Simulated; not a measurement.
Entries from a set of simulations; values are calculated unless marked as measured.

```
YS (Fm-3m): phonons and vibrational spectra
1.0
     0.00000    2.72952    2.72952
     2.72952    0.00000    2.72952
     2.72952    2.72952    0.00000
Y S
1 1
Direct
  0.50000 0.50000 0.50000
  0.00000 0.00000 0.00000
# method: DFT PBEsol, scalar-relativistic, plane waves, PAW
# program: unnamed code
# settings of one run: cutoff 420 eV, 16×16×16 k-mesh, 4×4×4 q-mesh, Methfessel-Paxton occupations, smearing width 0.2 eV
# cost: 4 runs, 5.9 min in all on 4 threads of Arm Neoverse V2, shared host (the runs of this entry)
# notes: With no gap, or one that is small against the smearing, the frequencies hang on the k mesh and the smearing, most of all near Kohn anomalies. The phonon runs are without spin polarisation, although the cell has an odd electron count. These are harmonic frequencies at zero temperature: anharmonic shifts, linewidths and thermal expansion are left out.
# space group after relaxation (within 0.01 Å): Fm-3m
# volume per atom: 20.3 Å³
# electronic character: no gap on this mesh
# highest optical mode at the zone centre (no LO-TO term): 299 cm⁻¹
# lowest optical zone-centre mode: 299 cm⁻¹
# lowest mode on the q mesh (acoustic modes at Γ apart): 70.4 cm⁻¹
# highest frequency on the path or at a solved wavevector: 299 cm⁻¹
# zero-point energy per atom: 37.4 meV
# heat capacity at 300 K: 22.8 J/(mol atoms K)
# vibrational entropy at 300 K: 30.0 J/(mol atoms K)
# Debye temperature (second moment): 410 K
# imaginary modes on the 4×4×4 q mesh: none
```

[Logs are printed without paths, hosts, clocks, repeated set-up lines and the standing remarks that a program may print on its own settings, such as how far it seeks lower states.]

[Hosts, paths, dates, database ids (printed as entryN), source tags and the programs' standing remarks are cut or masked in the printed files.]
